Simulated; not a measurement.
# H_i (8-fold void) (0) in a 72-atom cell of SiO2 (P3_221), part 2 of 2

Aim: the structure, spin and electronic states of H_i (8-fold void) in SiO2 (P3_221) with charge 0. The model is a cell of 72 host atoms with 1 H put in.

Plane-wave PAW DFT, PBEsol; relaxation and single points of a defect supercell.

So far: The starting structure; Relaxing the atoms, PBEsol.

## Step 3: Levels and charges at this geometry

Level of this step: plane-wave PAW DFT, PBEsol; single point of a neutral defect supercell on the structure relaxed with PBEsol; PAW set soft_1.

The relaxed structure is kept and the sampling changed to a 2×2×2 shifted mesh. This run also reports how far each state near the gap is spread, and the spin density at the nuclei.

The sampling is now a 2×2×2 shifted mesh.

The input, q0_M1.point/input.yaml:

```yaml
crystal:
  checkpoint: "../q0_M1.relax.run"
  host: checkpoint
basis:
  ecutwfc: 420
  xc_grid: 2
hamiltonian:
  xc: pbesol
  pseudopotentials: { kind: paw, paw: { folder: soft_1 }, xc_functional: pbe }
kpoints:
  mp_grid: { grid: [2, 2, 2], shift: [0.5, 0.5, 0.5] }
magnetization:
  spin_polarized: true
  initial_magnetization: 1
  spin_locking: { lock_magnetization: hard }
scf:
  occupations: { method: fermi_dirac, width: 0.01 }
  max_iter: 60
output:
  forces: true
  eigenvalues: true
  charged_corrections:
    epsilon: [2.49, 2.49, 2.52]
    static_epsilon: [4.63, 4.63, 4.85]
    defect_position: [1.0, 0.173757, 0.416667]
  eigenstates: { localisation: true }
  populations: true
  efg: {}
checkpoint:
  read: "../q0_M1.relax.run"
  write: "../q0_M1.point.run"
  compress: false
  write_wavefunctions: false
  write_every: 100000
```

On the command line:

```
$ dft run input.yaml --threads 4 --pin off --max-ram 7536MiB --backend cpu --events-out ev --progress --plain --runs-dir out
```

Numbers of over 12 decimals in the logs are rounded to 6 here.

What it wrote:

```text
[...]
crystal.checkpoint: the structure is that of <dir>, a `relax` run, at its step 8: its result, under pbesol at a charge of 0 e; 73 atoms read, 0 with a starting moment; crystal.structure_sha256 for this input is
[...]
Crystal: 73 atoms, lattice volume = 923.038 Å³
Basis set: ecut = 420 eV, 18049 PW (Γ), exchange–correlation on 144×144×150 points (8 copies of the dense FFT grid, shifted against one another)
Bands: 266, of which v1, the nominal top of the filled ones, is band 193 counted from 1 (192 counted from 0)
Symmetry: 1 space group operations
[...]
k-points: 4 of 8 (time reversal used)
[...]
Stability of the state it starts from, as read at its close in the collinear treatment: not read negative (Ritz values of 1 − χ₀K, real part plus size of imaginary part, from 0.92 to 0.99, by its mixing steps under no symmetry); [...]
Starting moments: Σ|m| = 1 μB on 73 of 73 sites; this step starts from the density that it was given
[...]
iter 1 solved again at ethr=4.02e-7 eV; its pass at ethr=3.10e-3 eV (dr2=1.55e-3 eV) is discarded
[...]
SCF iter   5: F=-41932.058829 eV  HF=-41932.058829 eV  |F-HF|=2.00e-9  |Δ(HF+E_count)|=   4.54e-8  Δρ=6.22e-7 (↑6.22e-7 ↓5.99e-7)  dr2=1.00e-8  dr2_m=8.19e-11  M=1.000 μB ∫|m|=1.042 μB  ethr=1.89e-11  ⟨swp⟩=4.0  Hψ=5355  notcnv=0
SCF 1 converged in 5 iterations: F = -41932.058829 eV  dr2 = 1.00e-8
[...]
SCF converged after 5 iterations
Magnetization: 1.0000 μB (193.0000 up, 192.0000 down)
Absolute magnetization: 1.0423 μB (∫|ρ↑−ρ↓|, with the PAW one-centre terms)
[...]
Per-site moments (μB) at R_I (Å): [(-7.985853700615252e-5, 0.668229), (-7.964111116717939e-6, 0.668005), (0.000644979, 0.667173), [... 70 left out ...]
Free energy (F): -41932.058829 eV
[...]
Internal energy: -41932.058829 eV  (E = F + TS)
E sigma→0 (E₀):  -41932.058829 eV
Fermi energy:    5.443712 (↑ 6.202910, ↓ 4.597328) eV
[...]
--- Forces (eV/Å), atoms counted from 1 ---
  atom   1  Si     0.00132513     0.00409071    -0.00414073
  atom   2  Si     0.00238503    -0.00350703    -0.00081025
  [... 1 atom left out ...]
  atom   4  O     -0.00570025     0.00117358    -0.00044525
  [... 2 atoms left out ...]
  atom   7  O     -0.00517393     0.00000350     0.00086399
  [... 3 atoms left out ...]
  atom  11  Si     0.00529073     0.00346732    -0.00261669
  [... 3 atoms left out ...]
  atom  15  O      0.00278681    -0.00459464    -0.00593355
  [... 23 atoms left out ...]
  atom  39  Si    -0.00825971    -0.00160243     0.00627313
  [... 3 atoms left out ...]
  atom  43  O      0.00214855    -0.00572870    -0.00019108
  [... 1 atom left out ...]
  atom  45  O      0.00638247    -0.00234027    -0.00027713
  [... 7 atoms left out ...]
  atom  53  O      0.00682379     0.00187354     0.00103444
  [... 5 atoms left out ...]
  atom  59  O     -0.00005450     0.00443469     0.00009332
  [... 13 atoms left out ...]
  atom  73  H      0.00119429    -0.00161585     0.00119499
  max |Σ_I F_I| component: 6.01e-5 eV/Å
--- PAW observables at the nuclei: V_zz in 10²¹ V/m², potentials from the cell's mean, atoms counted from 1 ---
  [... 6 lines on atoms farther from the defect left out ...]
  atom   4  O  V_zz =    +9.296995   η = 0.1741   by run symmetry: allowed
            electrostatic potential = -618.674986 V   contact ρ = 2143.980018 e/Å³   contact ρ_s (e/Å³): all electrons +0.171273, valence +0.208683
  [... 4 lines on atoms farther from the defect left out ...]
  atom   7  O  V_zz =    +9.492135   η = 0.1562   by run symmetry: allowed
[...]
atom  11  Si V_zz =    +0.963026   η = 0.3514   by run symmetry: allowed
[...]
atom  15  O  V_zz =    +9.320292   η = 0.2086   by run symmetry: allowed
[...]
atom  39  Si V_zz =    +0.976556   η = 0.3524   by run symmetry: allowed
[...]
atom  43  O  V_zz =    +9.402530   η = 0.2136   by run symmetry: allowed
[...]
atom  45  O  V_zz =    +9.314892   η = 0.2076   by run symmetry: allowed
[...]
atom  53  O  V_zz =    +9.296002   η = 0.1739   by run symmetry: allowed
[...]
atom  59  O  V_zz =    +9.479633   η = 0.1560   by run symmetry: allowed
[...]
atom  73  H  V_zz =    +0.185220   η = 0.4577   by run symmetry: allowed
[...]
--- Band table (eV; the first three rows and the last of 8) ---
[...]
[... further k-points left out ...]
--- Löwdin populations: 73 sites ---
  site symbol       q [e]    m [muB]
     0     Si      2.3017    -0.0017
     1     Si      2.2967    -0.0000
  [... 1 atom left out ...]
     3      O      6.7351     0.0205
  [... 2 atoms left out ...]
     6      O      6.7381     0.0221
  [... 3 atoms left out ...]
    10     Si      2.3194     0.0057
  [... 3 atoms left out ...]
    14      O      6.7347     0.0237
  [... 23 atoms left out ...]
    38     Si      2.3193     0.0056
  [... 3 atoms left out ...]
    42      O      6.7385     0.0083
  [... 1 atom left out ...]
    44      O      6.7348     0.0236
  [... 7 atoms left out ...]
    52      O      6.7351     0.0202
  [... 5 atoms left out ...]
    58      O      6.7381     0.0222
  [... 13 atoms left out ...]
    72      H      0.9897     0.8284
  spilling = 0.013759 (of n_electrons = 385.000000)
```

It took 3.1 min on 4 threads of Arm Neoverse V1, shared host; peak memory 4.8 GiB; 12 min of CPU time.

The column dr2 measures how far the density is from self-consistency, as an energy; F and HF (Harris–Foulkes) agree once it is small.

Under PBEsol at a 2×2×2 shifted mesh the largest force component on this structure is 0.01 eV/Å.

States next to the filling edge at the first k-point, on the run's own zero (eigenstates.tsv). The participation number counts the atoms that a state is spread over, of 73; bands count from 0.

```tsv
spin	band	energy (eV)	occupation	participation	largest share on	share
down	186	2.120	1.00	39.3	O8	0.04
down	187	2.149	1.00	44.7	O23	0.03
down	188	2.182	1.00	32.5	O17	0.07
down	189	2.187	1.00	33.3	O26	0.06
down	190	2.217	1.00	42.7	O51	0.04
down	191	2.223	1.00	40.9	O23	0.04
down	192	6.990	0.00	2.4	H73	0.63
down	193	8.904	0.00	66.8	O60	0.02
down	194	9.496	0.00	52.9	O32	0.03
down	195	9.591	0.00	52.5	O54	0.04
down	196	9.796	0.00	59.0	O36	0.03
up	187	2.144	1.00	44.5	O33	0.03
up	188	2.166	1.00	33.9	O17	0.06
up	189	2.182	1.00	32.0	O26	0.06
up	190	2.210	1.00	43.1	O41	0.04
up	191	2.219	1.00	40.0	O23	0.04
up	192	3.926	1.00	2.5	H73	0.63
up	193	8.862	0.00	68.1	O60	0.02
up	194	9.490	0.00	53.7	O31	0.03
up	195	9.566	0.00	52.4	O54	0.03
up	196	9.750	0.00	61.7	O60	0.03
up	197	10.153	0.00	61.2	O18	0.03
```

Under PBEsol at the first k-point of a 2×2×2 shifted mesh, the highest filled state is spin up, spread over 2 of 73 atoms, and the lowest empty one, 3.06 eV above it, is spin down, spread over 2 of 73 atoms.

Löwdin populations of the atoms near the centre, and their excess over far atoms of the same element, which can also hold differences between inequivalent host sites (the log counts sites from 0):

```tsv
atom	distance from the centre (Å)	electrons	excess
H73	0.01	0.990	-
O59	2.34	6.738	-0.003
O7	2.34	6.738	-0.003
O4	2.36	6.735	-0.006
O53	2.37	6.735	-0.006
O45	2.42	6.735	-0.007
O15	2.43	6.735	-0.007
Si39	2.47	2.319	0.023
```

The largest moments in the atoms' spheres: H73 0.70, O15 0.02, O59 0.02, O7 0.02, O45 0.02, O4 0.02 μB.

Isotropic hyperfine couplings from the contact spin densities (Fermi contact term with core polarisation, no dipolar part), the largest:

```tsv
atom	isotope	distance from the centre (Å)	contact spin density (e/Å³)	A (MHz)
H73	1H	0.01	2.04	1353.6
O59	17O	2.34	0.348	-31.3
O7	17O	2.34	0.347	-31.2
O4	17O	2.36	0.171	-15.4
O53	17O	2.37	0.168	-15.1
O15	17O	2.43	0.0938	-8.4
O45	17O	2.42	0.0931	-8.4
Si65	29Si	3.67	0.0322	-4.2
Si3	29Si	3.67	0.0318	-4.2
Si11	29Si	2.48	-0.0312	4.1
```

## Step 4: Outcome

* charge: 0
* total moment: 1.00 μB, locked in the input
* energy gained in the first finished relaxation of this state as set up: 3.01 eV, from the start as set up
* largest displacement from the places given at the start: 0.09 Å
* neighbours of H73: O 2.34, O 2.34, O 2.36, O 2.36, O 2.42, O 2.42, Si 2.47, Si 2.47 Å
* highest filled state at the first k-point: spin up, spread over 2 of 73 atoms
* lowest empty state at the first k-point: 3.06 eV above it, spin down, spread over 2 of 73 atoms
* largest moment in an atom's sphere: 0.70 μB on H73
* largest contact hyperfine coupling: 1354 MHz (1H, H73)

In words: At charge 0 the cell relaxes by 3.01 eV from its start (a figure that depends in part on that start) in its first finished relaxation; after the last one (PBEsol) atoms stand up to 0.09 Å from the places given at the start; at the first k-point the highest filled state is spread over 2 of 73 atoms and the lowest empty one lies 3.06 eV above it. The energy fell by 3.013 eV from the randomly displaced start; against the sites as typed, O53 ends farthest off, by 0.09 Å, once the mean shift is taken out. What this leaves open: PBEsol makes the gap too small and tends to spread out bound carriers.

[Logs are printed without paths, hosts, clocks, repeated set-up lines and the standing remarks that a program may print on its own settings, such as how far it seeks lower states.]

[Hosts, paths, dates, database ids (printed as entryN), source tags and the programs' standing remarks are cut or masked in the printed files.]

[A defect's name tells the site on which it was built; relaxed atoms can leave that site.]

[For some hosts the program warned that the k-mesh of the response run may be too coarse for force constants and the static dielectric constant; such warnings are not shown here.]
